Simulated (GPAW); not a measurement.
# Near-edge structure at the Nb L₃ edge of NbRu (C2/m)

What does one-electron theory with a core hole give for the Nb L₃ edge of NbRu (C2/m)?

Main program and level: GPAW 26.7.0; X-ray absorption from dipole matrix elements to empty bands, plane-wave PAW LDA.

Report form: the programs' logs are mostly left out.

## Step 1: The structure

Symmetry: C2/m, No. 12, monoclinic system. The conventional cell has a = 4.658 Å, b = 3.274 Å, c = 4.237 Å, α = 90.00°, β = 90.20°, γ = 90.00°. Nearest to Ru lie 4 Nb at 2.68 Å and 4 Ru at 2.85 Å. Nb has 4 Ru at 2.68 Å and 4 Nb at 2.85 Å nearest. Farther neighbours are not listed.

Structure file:

```cif
data_structure
_symmetry_space_group_name_H-M 'C2/m'
_symmetry_Int_Tables_number 12
_cell_length_a 4.6579
_cell_length_b 3.2742
_cell_length_c 4.2371
_cell_angle_alpha 90.000
_cell_angle_beta 90.196
_cell_angle_gamma 90.000
_cell_volume 64.62
loop_
_atom_site_label
_atom_site_type_symbol
_atom_site_symmetry_multiplicity
_atom_site_Wyckoff_symbol
_atom_site_fract_x
_atom_site_fract_y
_atom_site_fract_z
_atom_site_occupancy
Ru1 Ru 2 d 0.50000 0.00000 0.50000 1
Nb1 Nb 2 a 0.00000 0.00000 0.00000 1
```

## Step 2: The field without a hole

A plain self-consistent run shows whether there is a gap, which decides the set-up of the core-hole run.

scf.py

```python
import numpy as np
from ase import Atoms
from ase.parallel import parprint, paropen
from gpaw import GPAW, PW, FermiDirac, Mixer, MixerDif, setup_paths
from gpaw.test import gen
setup_paths.insert(0, '.')
gen('Nb', name='nch2p', xcname='LDA', corehole=(2, 1, 0), write_xml=True)
from gpaw.mpi import world
world.barrier()

atoms = Atoms('RuNb',
    cell=[[2.32893325, -1.637125, 0],
     [2.32893325, 1.637125, 0],
     [-0.01448657, 0, 4.23708702]],
    scaled_positions=[[0.5, 0.5, 0.5],
     [0, 0, 0]],
    pbc=True)
atoms.calc = calc = GPAW(legacy_gpaw=True, mode=PW(430), xc='LDA', setups={1: 'nch2p'},
    kpts={'size': (9, 9, 6), 'gamma': True}, occupations=FermiDirac(0.05),
    charge=0, mixer=Mixer(0.1, 5, 50), maxiter=150,
    convergence={'density': 0.0001}, txt='scf.txt')
energy = atoms.get_potential_energy() + calc.get_reference_energy()
ef = calc.get_fermi_level()
out = dict(energy=energy, fermi=ef, forces=atoms.get_forces().tolist())
parprint(f'all-electron energy {energy:.4f} eV, Fermi level {ef:.4f} eV')
ev = np.array([[calc.get_eigenvalues(k, s) for k in range(len(calc.get_ibz_k_points()))] for s in range(calc.get_number_of_spins())])
out['homo'], out['lumo'], out['counts'] = ev[ev < ef].max(), ev[ev > ef].min(), sorted(set((ev < ef).sum((0, 2)).tolist()))
out['filled'] = (ev[:, 0] < ef).sum(1).tolist()
import json
with paropen('out.json', 'w') as f:
    json.dump(out, f)
```

Command:

```bash
$ OMP_NUM_THREADS=1 mpirun -n 2 gpaw python scf.py
```

It took 32 s on 2 MPI ranks of Arm Neoverse N1, shared host; peak memory 0.19 GiB.

The mesh shows no gap, so the system is treated as a metal and the core electron is put at the Fermi level (neutral cell).

## Step 3: Spectrum without a core hole, Nb atom 2

Without a hole the spectrum is the empty density of states of the right symmetry on the absorber, weighted by matrix elements. It needs only the small cell and serves as the baseline. The data set with a hole of occupation 0 only carries the core orbital.

The absorber has 4 Ru at 2.68 Å, 4 Nb at 2.85 Å, 4 Ru at 3.14 to 3.15 Å and 2 Nb at 3.27 Å (14-fold, site symmetry 2/m).

xas.py

```python
import numpy as np
from ase import Atoms
from ase.parallel import parprint, paropen
from gpaw import GPAW, PW, FermiDirac, Mixer, MixerDif, setup_paths
from gpaw.test import gen
setup_paths.insert(0, '.')
gen('Nb', name='nch2p', xcname='LDA', corehole=(2, 1, 0), write_xml=True)
from gpaw.mpi import world
world.barrier()

atoms = Atoms('RuNb',
    cell=[[2.32893325, -1.637125, 0],
     [2.32893325, 1.637125, 0],
     [-0.01448657, 0, 4.23708702]],
    scaled_positions=[[0.5, 0.5, 0.5],
     [0, 0, 0]],
    pbc=True)
atoms.calc = calc = GPAW(legacy_gpaw=True, mode=PW(430), xc='LDA', setups={1: 'nch2p'},
    kpts={'size': (13, 13, 8), 'gamma': True}, occupations=FermiDirac(0.1),
    charge=0, mixer=Mixer(0.1, 5, 50), maxiter=150,
    convergence={'density': 0.0001}, txt='scf.txt')
energy = atoms.get_potential_energy() + calc.get_reference_energy()
ef = calc.get_fermi_level()
out = dict(energy=energy, fermi=ef, forces=atoms.get_forces().tolist())
parprint(f'all-electron energy {energy:.4f} eV, Fermi level {ef:.4f} eV')
ev = np.array([[calc.get_eigenvalues(k, s) for k in range(len(calc.get_ibz_k_points()))] for s in range(calc.get_number_of_spins())])
out['homo'], out['lumo'], out['counts'] = ev[ev < ef].max(), ev[ev > ef].min(), sorted(set((ev < ef).sum((0, 2)).tolist()))
out['filled'] = (ev[:, 0] < ef).sum(1).tolist()

from ase.units import Ha
from gpaw.xas import dipole_matrix_elements
nb = int(calc.get_number_of_electrons() / 2) + 33
top = nb
nscf = calc.fixed_density(kpts={'size': (10, 10, 6), 'gamma': True},
    convergence={'eigenstates': 1.0}, txt='nscf.txt')
nscf.diagonalize_full_hamiltonian(nbands=nb)
cell = atoms.cell.array
ops = [cell.T @ U.T @ np.linalg.inv(cell.T) for U in nscf.wfs.kd.symmetry.op_scc]
E = np.arange(-25, 34, 0.1)
fwhm = np.interp(E, [4, 25], [1.66, 3.5])
Y, X, zero, highest = 0, 0, 1e9, 1e9
for spin in range(nscf.get_number_of_spins()):
    wfs = nscf.wfs
    A = dipole_matrix_elements(wfs.setups[1])
    eps = np.zeros((wfs.kd.nibzkpts, nb))
    d = np.zeros((3, A.shape[1], wfs.kd.nibzkpts, nb), complex)
    for kpt in wfs.kpt_u:
        if kpt.s == spin and 1 in kpt.P_ani:
            eps[kpt.k] = kpt.eps_n * Ha
            d[:, :, kpt.k] = (kpt.weight * wfs.nspins / 2) ** 0.5 * np.inner(A, kpt.P_ani[1])
    world.sum(eps)
    world.sum(d)
    T = np.einsum('amkn,bmkn->abkn', d, d.conj()).real
    T = sum(np.einsum('ai,ijkn,bj->abkn', R, T, R) for R in ops) / len(ops)
    empty = eps > ef
    zero, highest = min(zero, eps[empty].min()), min(highest, eps[:, top - 1].min())
    lines = [(eps, T, empty)] if spin == 0 else lines + [(eps, T, empty)]
for eps, T, empty in lines:
    f = np.einsum('aakn->akn', T).reshape(3, -1)
    x = eps.ravel() - zero
    w = np.interp(x, E, fwhm) / 2.35482
    g = np.exp(-0.5 * ((E[:, None] - x) / w) ** 2) / (w * (2 * np.pi) ** 0.5)
    Y = Y + (f * empty.ravel()) @ g.T
    X = X + (f * ~empty.ravel()) @ g.T
out.update(E=E.round(2).tolist(), xas=Y.tolist(), xes=X.tolist(), zero=zero, valid=highest - zero, nk=len(eps), nb=nb)
for i in range(0, len(E), 10):
    parprint(f'{E[i]:7.2f}', *(f'{v:10.3e}' for v in Y[:, i]))
import json
with paropen('out.json', 'w') as f:
    json.dump(out, f)
```

Command:

```bash
$ OMP_NUM_THREADS=1 mpirun -n 2 gpaw python xas.py
```

Elapsed: 3.2 min, on 2 MPI ranks; peak memory 0.37 GiB.

The Nb L₃ spectrum, Nb atom 2, no core hole (energy from the lowest empty level; intensity scaled to a mean of 1 over the first 20 eV; polarised curves are means over the symmetry-equivalent atoms):

| E (eV) | isotropic | ε ∥ x | ε ∥ y | ε ∥ z |
| --- | --- | --- | --- | --- |
| -2.0 | 0.00 | 0.00 | 0.00 | 0.00 |
| -1.5 | 0.02 | 0.02 | 0.02 | 0.02 |
| -1.0 | 0.10 | 0.11 | 0.10 | 0.10 |
| -0.5 | 0.33 | 0.36 | 0.31 | 0.32 |
| 0.0 | 0.72 | 0.76 | 0.67 | 0.73 |
| 0.5 | 1.20 | 1.21 | 1.12 | 1.28 |
| 1.0 | 1.69 | 1.62 | 1.59 | 1.87 |
| 1.5 | 2.26 | 2.11 | 2.15 | 2.52 |
| 2.0 | 2.89 | 2.74 | 2.75 | 3.18 |
| 2.5 | 3.27 | 3.15 | 3.13 | 3.54 |
| 3.0 | 3.16 | 3.04 | 3.10 | 3.33 |
| 3.5 | 2.59 | 2.50 | 2.69 | 2.57 |
| 4.0 | 1.89 | 1.88 | 2.08 | 1.72 |
| 4.5 | 1.33 | 1.39 | 1.49 | 1.11 |
| 5.0 | 0.98 | 1.08 | 1.06 | 0.80 |
| 5.5 | 0.81 | 0.93 | 0.82 | 0.68 |
| 6.0 | 0.72 | 0.83 | 0.68 | 0.63 |
| 6.5 | 0.64 | 0.73 | 0.59 | 0.60 |
| 7.0 | 0.58 | 0.63 | 0.53 | 0.57 |
| 7.5 | 0.50 | 0.53 | 0.47 | 0.51 |
| 8.0 | 0.42 | 0.42 | 0.40 | 0.44 |
| 8.5 | 0.37 | 0.35 | 0.36 | 0.40 |
| 9.0 | 0.39 | 0.33 | 0.39 | 0.43 |
| 9.5 | 0.47 | 0.38 | 0.49 | 0.53 |
| 10.0 | 0.57 | 0.45 | 0.61 | 0.63 |
| 10.5 | 0.65 | 0.54 | 0.69 | 0.71 |
| 11.0 | 0.69 | 0.62 | 0.72 | 0.74 |
| 11.5 | 0.70 | 0.67 | 0.71 | 0.72 |
| 12.0 | 0.69 | 0.70 | 0.69 | 0.70 |
| 12.5 | 0.69 | 0.71 | 0.68 | 0.67 |
| 13.0 | 0.69 | 0.73 | 0.67 | 0.66 |
| 13.5 | 0.69 | 0.74 | 0.67 | 0.66 |
| 14.0 | 0.69 | 0.75 | 0.67 | 0.65 |
| 14.5 | 0.69 | 0.75 | 0.67 | 0.65 |
| 15.0 | 0.68 | 0.74 | 0.66 | 0.64 |
| 15.5 | 0.66 | 0.72 | 0.64 | 0.63 |
| 16.0 | 0.64 | 0.68 | 0.62 | 0.61 |
| 16.5 | 0.61 | 0.64 | 0.61 | 0.59 |
| 17.0 | 0.59 | 0.60 | 0.61 | 0.57 |
| 17.5 | 0.59 | 0.58 | 0.63 | 0.57 |
| 18.0 | 0.60 | 0.58 | 0.64 | 0.58 |
| 18.5 | 0.62 | 0.59 | 0.66 | 0.61 |
| 19.0 | 0.63 | 0.60 | 0.66 | 0.64 |
| 19.5 | 0.63 | 0.60 | 0.63 | 0.65 |
| 20.0 | 0.60 | 0.58 | 0.59 | 0.63 |
| 20.5 | 0.56 | 0.54 | 0.54 | 0.60 |
| 21.0 | 0.51 | 0.50 | 0.50 | 0.55 |
| 21.5 | 0.47 | 0.47 | 0.46 | 0.50 |
| 22.0 | 0.45 | 0.45 | 0.44 | 0.46 |
| 22.5 | 0.44 | 0.45 | 0.44 | 0.45 |
| 23.0 | 0.45 | 0.46 | 0.44 | 0.45 |
| 23.5 | 0.47 | 0.48 | 0.46 | 0.46 |
| 24.0 | 0.49 | 0.51 | 0.48 | 0.48 |
| 24.5 | 0.51 | 0.53 | 0.49 | 0.50 |
| 25.0 | 0.52 | 0.54 | 0.49 | 0.52 |
| 25.5 | 0.53 | 0.55 | 0.50 | 0.53 |
| 26.0 | 0.53 | 0.55 | 0.51 | 0.53 |
| 26.5 | 0.53 | 0.54 | 0.51 | 0.53 |
| 27.0 | 0.53 | 0.53 | 0.52 | 0.53 |
| 27.5 | 0.53 | 0.53 | 0.53 | 0.52 |
| 28.0 | 0.53 | 0.52 | 0.53 | 0.53 |
| 28.5 | 0.53 | 0.52 | 0.54 | 0.53 |
| 29.0 | 0.53 | 0.52 | 0.54 | 0.53 |
| 29.5 | 0.53 | 0.51 | 0.54 | 0.54 |
| 30.0 | 0.53 | 0.51 | 0.55 | 0.54 |
| 30.5 | 0.54 | 0.51 | 0.56 | 0.54 |
| 31.0 | 0.54 | 0.51 | 0.57 | 0.54 |
| 31.5 | 0.55 | 0.52 | 0.58 | 0.54 |
| 32.0 | 0.56 | 0.54 | 0.59 | 0.54 |

Main maxima below 30 eV (height): 2.6 eV (3.30) and 11.4 eV (0.70). At an L edge the dipole rule selects empty d (and weakly s) states on the absorber, and the strong line at the onset measures the empty part of its d band.

The same matrix elements for filled bands give the Nb L₃ emission of Nb atom 2 (ground-state approximation; energy from the lowest empty level, largest value 1):

```
E (eV)  emission
-24.00      0.00
-23.25      0.00
-22.50      0.00
-21.75      0.00
-21.00      0.00
-20.25      0.00
-19.50      0.00
-18.75      0.00
-18.00      0.00
-17.25      0.00
-16.50      0.00
-15.75      0.00
-15.00      0.00
-14.25      0.00
-13.50      0.00
-12.75      0.00
-12.00      0.00
-11.25      0.00
-10.50      0.00
 -9.75      0.00
 -9.00      0.00
 -8.25      0.00
 -7.50      0.00
 -6.75      0.01
 -6.00      0.06
 -5.25      0.24
 -4.50      0.57
 -3.75      0.84
 -3.00      0.99
 -2.25      0.98
 -1.50      0.93
 -0.75      0.81
  0.00      0.49
  0.75      0.15
  1.50      0.02
  2.25      0.00
  3.00      0.00
```

Emission maxima: -2.6 eV (1.00).

## Step 4: Supercell without a hole, the energy reference

The photon energy needs a difference of total energies, so the cell and mesh of the coming hole run are first run without a hole.

scf.py, as its differences from that of step 2:

```diff
@@ -10,11 +10,17 @@
 
-atoms = Atoms('RuNb',
-    cell=[[2.32893325, -1.637125, 0],
-     [2.32893325, 1.637125, 0],
-     [-0.01448657, 0, 4.23708702]],
-    scaled_positions=[[0.5, 0.5, 0.5],
-     [0, 0, 0]],
+atoms = Atoms('Ru4Nb4',
+    cell=[[0.01448657, 3.27425, -4.23708702],
+     [0.01448657, -3.27425, -4.23708702],
+     [-4.6578665, 3.27425, 0]],
+    scaled_positions=[[0, 0.5, 0.5],
+     [0, 0.5, 0],
+     [0.5, 0, 0.5],
+     [0.5, 0, 0],
+     [0, 0, 0],
+     [0, 0, 0.5],
+     [0.5, 0.5, 0],
+     [0.5, 0.5, 0.5]],
     pbc=True)
-atoms.calc = calc = GPAW(legacy_gpaw=True, mode=PW(430), xc='LDA', setups={1: 'nch2p'},
-    kpts={'size': (9, 9, 6), 'gamma': True}, occupations=FermiDirac(0.05),
+atoms.calc = calc = GPAW(legacy_gpaw=True, mode=PW(430), xc='LDA', setups={4: 'nch2p'},
+    kpts={'size': (6, 6, 6), 'gamma': True}, occupations=FermiDirac(0.1),
     charge=0, mixer=Mixer(0.1, 5, 50), maxiter=150,
```

Command:

```bash
$ OMP_NUM_THREADS=1 mpirun -n 2 gpaw python scf.py
```

It took 5.6 min on 2 MPI ranks; peak memory 0.42 GiB; 11 min of CPU time.

Reference energy: -907765.247 eV with the cores included.

## Step 5: Spectrum with XCH, Nb atom 2

The holes are 5.4 Å apart. In GPAW the data set carries the hole's charge, so charge=0 means a charged cell and charge=-1 a neutral one. The excited electron is kept in the cell, where it fills the lowest empty states and screens the hole. After the field has converged, empty bands are computed with the density fixed and the dipole matrix elements are summed.

xas.py, as its differences from that of step 3:

```diff
@@ -6,3 +6,3 @@
 setup_paths.insert(0, '.')
-gen('Nb', name='nch2p', xcname='LDA', corehole=(2, 1, 0), write_xml=True)
+gen('Nb', name='fch2p', xcname='LDA', corehole=(2, 1, 1), write_xml=True)
 from gpaw.mpi import world
@@ -10,12 +10,18 @@
 
-atoms = Atoms('RuNb',
-    cell=[[2.32893325, -1.637125, 0],
-     [2.32893325, 1.637125, 0],
-     [-0.01448657, 0, 4.23708702]],
-    scaled_positions=[[0.5, 0.5, 0.5],
-     [0, 0, 0]],
+atoms = Atoms('Ru4Nb4',
+    cell=[[0.01448657, 3.27425, -4.23708702],
+     [0.01448657, -3.27425, -4.23708702],
+     [-4.6578665, 3.27425, 0]],
+    scaled_positions=[[0, 0.5, 0.5],
+     [0, 0.5, 0],
+     [0.5, 0, 0.5],
+     [0.5, 0, 0],
+     [0, 0, 0],
+     [0, 0, 0.5],
+     [0.5, 0.5, 0],
+     [0.5, 0.5, 0.5]],
     pbc=True)
-atoms.calc = calc = GPAW(legacy_gpaw=True, mode=PW(430), xc='LDA', setups={1: 'nch2p'},
-    kpts={'size': (13, 13, 8), 'gamma': True}, occupations=FermiDirac(0.1),
-    charge=0, mixer=Mixer(0.1, 5, 50), maxiter=150,
+atoms.calc = calc = GPAW(legacy_gpaw=True, mode=PW(430), xc='LDA', setups={4: 'fch2p'},
+    kpts={'size': (6, 6, 6), 'gamma': True}, occupations=FermiDirac(0.1),
+    charge=-1, mixer=Mixer(0.1, 5, 50), maxiter=150,
     convergence={'density': 0.0001}, txt='scf.txt')
@@ -31,10 +37,9 @@
 from gpaw.xas import dipole_matrix_elements
-nb = int(calc.get_number_of_electrons() / 2) + 33
-top = nb
-nscf = calc.fixed_density(kpts={'size': (10, 10, 6), 'gamma': True},
-    convergence={'eigenstates': 1.0}, txt='nscf.txt')
-nscf.diagonalize_full_hamiltonian(nbands=nb)
+nb = int(calc.get_number_of_electrons() / 2) + 120
+top, nb = nb, nb + 8 + nb // 12
+nscf = calc.fixed_density(kpts={'size': (6, 6, 6), 'gamma': True}, nbands=nb,
+    convergence={'bands': top, 'eigenstates': 1e-5}, maxiter=60, txt='nscf.txt')
 cell = atoms.cell.array
 ops = [cell.T @ U.T @ np.linalg.inv(cell.T) for U in nscf.wfs.kd.symmetry.op_scc]
-E = np.arange(-25, 34, 0.1)
+E = np.arange(-6, 34, 0.1)
 fwhm = np.interp(E, [4, 25], [1.66, 3.5])
@@ -43,3 +48,3 @@
     wfs = nscf.wfs
-    A = dipole_matrix_elements(wfs.setups[1])
+    A = dipole_matrix_elements(wfs.setups[4])
     eps = np.zeros((wfs.kd.nibzkpts, nb))
@@ -47,5 +52,5 @@
     for kpt in wfs.kpt_u:
-        if kpt.s == spin and 1 in kpt.P_ani:
+        if kpt.s == spin and 4 in kpt.P_ani:
             eps[kpt.k] = kpt.eps_n * Ha
-            d[:, :, kpt.k] = (kpt.weight * wfs.nspins / 2) ** 0.5 * np.inner(A, kpt.P_ani[1])
+            d[:, :, kpt.k] = (kpt.weight * wfs.nspins / 2) ** 0.5 * np.inner(A, kpt.P_ani[4])
     world.sum(eps)
```

Command:

```bash
$ OMP_NUM_THREADS=1 mpirun -n 2 gpaw python xas.py
```

Wall time 21 min (2 MPI ranks); peak memory 0.87 GiB; 41 min of CPU time.

The Nb L₃ spectrum, Nb atom 2, excited-electron core hole (neutral cell) (energy from the lowest empty level; intensity scaled to a mean of 1 over the first 20 eV; polarised curves are means over the symmetry-equivalent atoms):

```csv
E (eV),isotropic,ε ∥ x,ε ∥ y,ε ∥ z
-2.0,0.01,0.01,0.00,0.01
-1.4,0.06,0.06,0.05,0.06
-0.8,0.33,0.32,0.28,0.37
-0.2,1.08,1.03,0.95,1.25
0.4,2.20,2.05,2.02,2.55
1.0,3.20,2.99,3.03,3.59
1.6,3.65,3.53,3.50,3.94
2.2,3.32,3.23,3.27,3.46
2.8,2.50,2.37,2.63,2.49
3.4,1.69,1.64,1.89,1.56
4.0,1.13,1.22,1.27,0.90
4.6,0.83,1.00,0.89,0.60
5.2,0.68,0.82,0.67,0.53
5.8,0.58,0.67,0.54,0.54
6.4,0.51,0.55,0.46,0.51
7.0,0.45,0.47,0.41,0.46
7.6,0.38,0.38,0.36,0.41
8.2,0.35,0.32,0.34,0.38
8.8,0.38,0.31,0.39,0.43
9.4,0.48,0.37,0.52,0.55
10.0,0.59,0.48,0.63,0.66
10.6,0.65,0.58,0.68,0.70
11.2,0.68,0.66,0.68,0.69
11.8,0.67,0.70,0.66,0.67
12.4,0.67,0.71,0.65,0.64
13.0,0.67,0.71,0.65,0.63
13.6,0.67,0.72,0.66,0.63
14.2,0.67,0.73,0.66,0.63
14.8,0.67,0.72,0.65,0.63
15.4,0.65,0.70,0.63,0.61
16.0,0.62,0.65,0.61,0.59
16.6,0.59,0.60,0.61,0.57
17.2,0.58,0.56,0.61,0.56
17.8,0.58,0.55,0.63,0.57
18.4,0.59,0.56,0.63,0.60
19.0,0.60,0.57,0.61,0.62
19.6,0.58,0.56,0.57,0.61
20.2,0.53,0.52,0.51,0.57
20.8,0.48,0.48,0.46,0.51
21.4,0.45,0.44,0.43,0.46
22.0,0.43,0.44,0.43,0.44
22.6,0.45,0.45,0.44,0.44
23.2,0.47,0.48,0.46,0.46
23.8,0.49,0.51,0.48,0.49
24.4,0.51,0.53,0.49,0.51
25.0,0.52,0.54,0.50,0.52
25.6,0.52,0.54,0.50,0.53
26.2,0.52,0.53,0.51,0.52
26.8,0.52,0.52,0.52,0.52
27.4,0.52,0.52,0.53,0.52
28.0,0.53,0.51,0.53,0.53
28.6,0.53,0.51,0.54,0.53
29.2,0.53,0.51,0.54,0.54
29.8,0.53,0.51,0.55,0.54
30.4,0.53,0.51,0.56,0.53
31.0,0.54,0.52,0.57,0.53
31.6,0.55,0.53,0.58,0.53
```

Main maxima below 30 eV (height): 1.6 eV (3.65) and 11.4 eV (0.68). 

## Step 6: Spectrum with XCH, Nb atom 2

Another set-up is tried: limit of SCF steps to 4.

xas.py, as its differences from that of step 5:

```diff
@@ -25,3 +25,3 @@
     kpts={'size': (6, 6, 6), 'gamma': True}, occupations=FermiDirac(0.1),
-    charge=-1, mixer=Mixer(0.1, 5, 50), maxiter=150,
+    charge=-1, mixer=Mixer(0.1, 5, 50), maxiter=4,
     convergence={'density': 0.0001}, txt='scf.txt')
@@ -39,3 +39,3 @@
 top, nb = nb, nb + 8 + nb // 12
-nscf = calc.fixed_density(kpts={'size': (6, 6, 6), 'gamma': True}, nbands=nb,
+nscf = calc.fixed_density(kpts={'size': (4, 4, 4), 'gamma': True}, nbands=nb,
     convergence={'bands': top, 'eigenstates': 1e-5}, maxiter=60, txt='nscf.txt')
```

It took 2.5 min on 2 MPI ranks; peak memory 0.41 GiB.

The step limit was set too low: the run stopped before it met its threshold, however near it may have come, and gives no result to build on.

## Step 7: With and without the hole

Both curves are counted from their own zero, so only the shift of weight within the empty states shows.

```csv
E (eV),no hole,XCH
-2.0,0.00,0.01
-1.0,0.10,0.19
0.0,0.72,1.43
1.0,1.69,3.20
2.0,2.89,3.51
3.0,3.16,2.21
4.0,1.89,1.13
5.0,0.98,0.72
6.0,0.72,0.56
7.0,0.58,0.45
8.0,0.42,0.35
9.0,0.39,0.41
10.0,0.57,0.59
11.0,0.69,0.67
12.0,0.69,0.67
13.0,0.69,0.67
14.0,0.69,0.67
15.0,0.68,0.66
16.0,0.64,0.62
17.0,0.59,0.58
18.0,0.60,0.59
19.0,0.63,0.60
20.0,0.60,0.55
21.0,0.51,0.47
22.0,0.45,0.43
23.0,0.45,0.46
24.0,0.49,0.50
25.0,0.52,0.52
26.0,0.53,0.52
27.0,0.53,0.52
28.0,0.53,0.53
29.0,0.53,0.53
30.0,0.53,0.53
31.0,0.54,0.54
32.0,0.56,0.55
```

With each curve scaled to its own mean, the area from −2 to 6 eV with the hole is 12.7 against 11.8, and the centre of weight from −1 to 20 eV moves by -0.6 eV (first and strongest maxima below 20 eV: 2.6 eV (3.30) and 11.4 eV (0.70) without the hole, 1.6 eV (3.65) and 11.4 eV (0.68) with it); the shape changes all the same, by 37 % r.m.s.

## Step 8: Results

```yaml
absorber_and_edge: Nb L₃, atom 2 of the ground-state input (counted from 1)
surroundings: 4 Ru at 2.68 Å, 4 Nb at 2.85 Å, 4 Ru at 3.14 to 3.15 Å and 2 Nb at 3.27 Å (14-fold, site symmetry 2/m)
highest_intensity_below_24_ev: 1.6 eV above the zero, height 3.65
```

In words: The Nb L₃ edge of atom 2, with 4 Ru at 2.68 Å, 4 Nb at 2.85 Å, 4 Ru at 3.14 to 3.15 Å and 2 Nb at 3.27 Å (14-fold, site symmetry 2/m), has its highest intensity of the first 24 eV at 1.6 eV above the zero, 3.7 times the mean level of the first 20 eV (Gaussian full width 1.66 eV up to 4 eV, rising linearly to 3.5 eV at 25 eV). With each curve scaled to its own mean, the area from −2 to 6 eV with the hole is 12.7 against 11.8, and the centre of weight from −1 to 20 eV moves by -0.6 eV (first and strongest maxima below 20 eV: 2.6 eV (3.30) and 11.4 eV (0.70) without the hole, 1.6 eV (3.65) and 11.4 eV (0.68) with it); the shape changes all the same, by 37 % r.m.s. At the Nb L₃ edge of atom 2 polarisation matters most near 0.8 eV, where the curves differ by 0.6 on this scale. Only the L₃ part is meant: spin–orbit coupling of the core level isn't computed and the L₂ copy isn't added. The script folds with a Gaussian, whereas the core hole's own line is a Lorentzian, so the onset is too steep and the first peak too high. The holes are only 5.4 Å apart, so the shape is probably not converged with cell size; no larger cell was run here. The structure is a computed Materials Project entry and may be a hypothetical form.

[Logs are printed without paths, hosts, clocks, repeated set-up lines and the standing remarks that a program may print on its own settings, such as how far it seeks lower states.]

[Hosts, paths, dates, database ids (printed as entryN), source tags and the programs' standing remarks are cut or masked in the printed files.]

[Lists of maxima count a maximum above −3 eV only where it reaches 4 % of the highest in the window and stands out from its surroundings by 2 % of it (1.5 % where it reaches 55 %); shoulders and weaker maxima are passed over, and of the rest the first, up to two pre-edge ones and the few strongest are named.]
